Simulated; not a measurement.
## Ti, mode at q = (0, 0, -0.5) of 163.7i cm⁻¹, pattern of space group no. 63: energy from the parent against largest atomic shift, fitted and tested on a withheld row

System: Ti, mode at q = (0, 0, -0.5) of 163.7i cm⁻¹, pattern of space group no. 63, 2 Ti in the cell. Cell as run: a = 2.779, b = 2.779, c = 4.538 Å, angles 90.0, 90.0, 109.5°, 2 atoms. From the study “What Ti (Im-3m, 1 atom in the cell) distorts into”.

Method: DFT PBEsol, scalar-relativistic, plane waves, PAW. Settings shared by all rows: cutoff 420 eV, Methfessel-Paxton occupations, smearing width 0.2 eV. Each path keeps the symmetry of its pattern, so a lower phase may lie along a pattern not tried.

The table, with one value held back:

| largest atomic shift (Å) | energy from the parent (meV/atom) |
| --- | --- |
| 0 | 0.00 |
| 0.04 | -3.55 |
| 0.08 | -12.81 |
| 0.14 | -30.41 |
| 0.22 | -46.90 |
| 0.32 | ? |
| 0.45 | 46.39 |

Q: Choose a law, fit it, and give the withheld energy from the parent (largest atomic shift = 0.32 Å).

**Law.** Measured from the parent, where it is zero, the energy is expanded in even powers of the amplitude, as for a mode whose two signs are alike. In symbols, E = c2 u² + c4 u⁴ + c6 u⁶, with energy from the parent in meV/atom.

**Fit.** Least squares on 5 rows gives c2 = -2052.93, c4 = 25925.5 and c6 = -72376.6.

| largest atomic shift (Å) | computed | fit | computed − fit |
| --- | --- | --- | --- |
| 0.04 | -3.55 | -3.219 | -0.331 |
| 0.08 | -12.81 | -12.096 | -0.714 |
| 0.14 | -30.41 | -30.823 | 0.413 |
| 0.22 | -46.90 | -46.836 | -0.064 |
| 0.45 | 46.39 | 46.391 | -0.001 |

The quadratic term is negative, so the parent is unstable along this mode; the fit's minimum lies at u = 0.224 Å, 46.9 meV/atom down.

**Prediction.** At largest atomic shift = 0.32 Å the law predicts -16.085 meV/atom. The computed value is -34.63 meV/atom, 18.545 below the prediction (115.3 % of it). The row lies between fitted rows, so this is an interpolation. The miss is 47 times the rms residual of the fit, 0.399.

So the prediction fails: the law follows the fitted rows but not this one.

Wall times in the study that this comes from, which may hold more runs than are used here (Ti, cutoff 420 eV), all on 4 threads of Arm Neoverse V2, shared host:

| run | level | atoms | k-mesh | q-mesh | runs | wall time |
| --- | --- | --- | --- | --- | --- | --- |
| SCF | PBEsol | 1 | 8×8×8 | – | 1 | 0.28 s |
| cell relaxation | PBEsol | 1 | 18×18×18 | – | 1 | 2.9 s |
| cell relaxation | PBEsol | 1 | 20×20×20 | – | 1 | 2.5 s |
| SCF | PBEsol, spin-orbit | 1 | 20×20×20 | – | 1 | 21 s |
| DFPT phonons | PBEsol | 1 | 20×20×20 | 4×4×4 | 1 | 1.9 min |
| SCF | PBEsol | 2 | 16×16×10 | – | 7 | 2.3 to 2.6 s each |

[Hosts, paths, dates, database ids (printed as entryN), source tags and the programs' standing remarks are cut or masked in the printed files.]
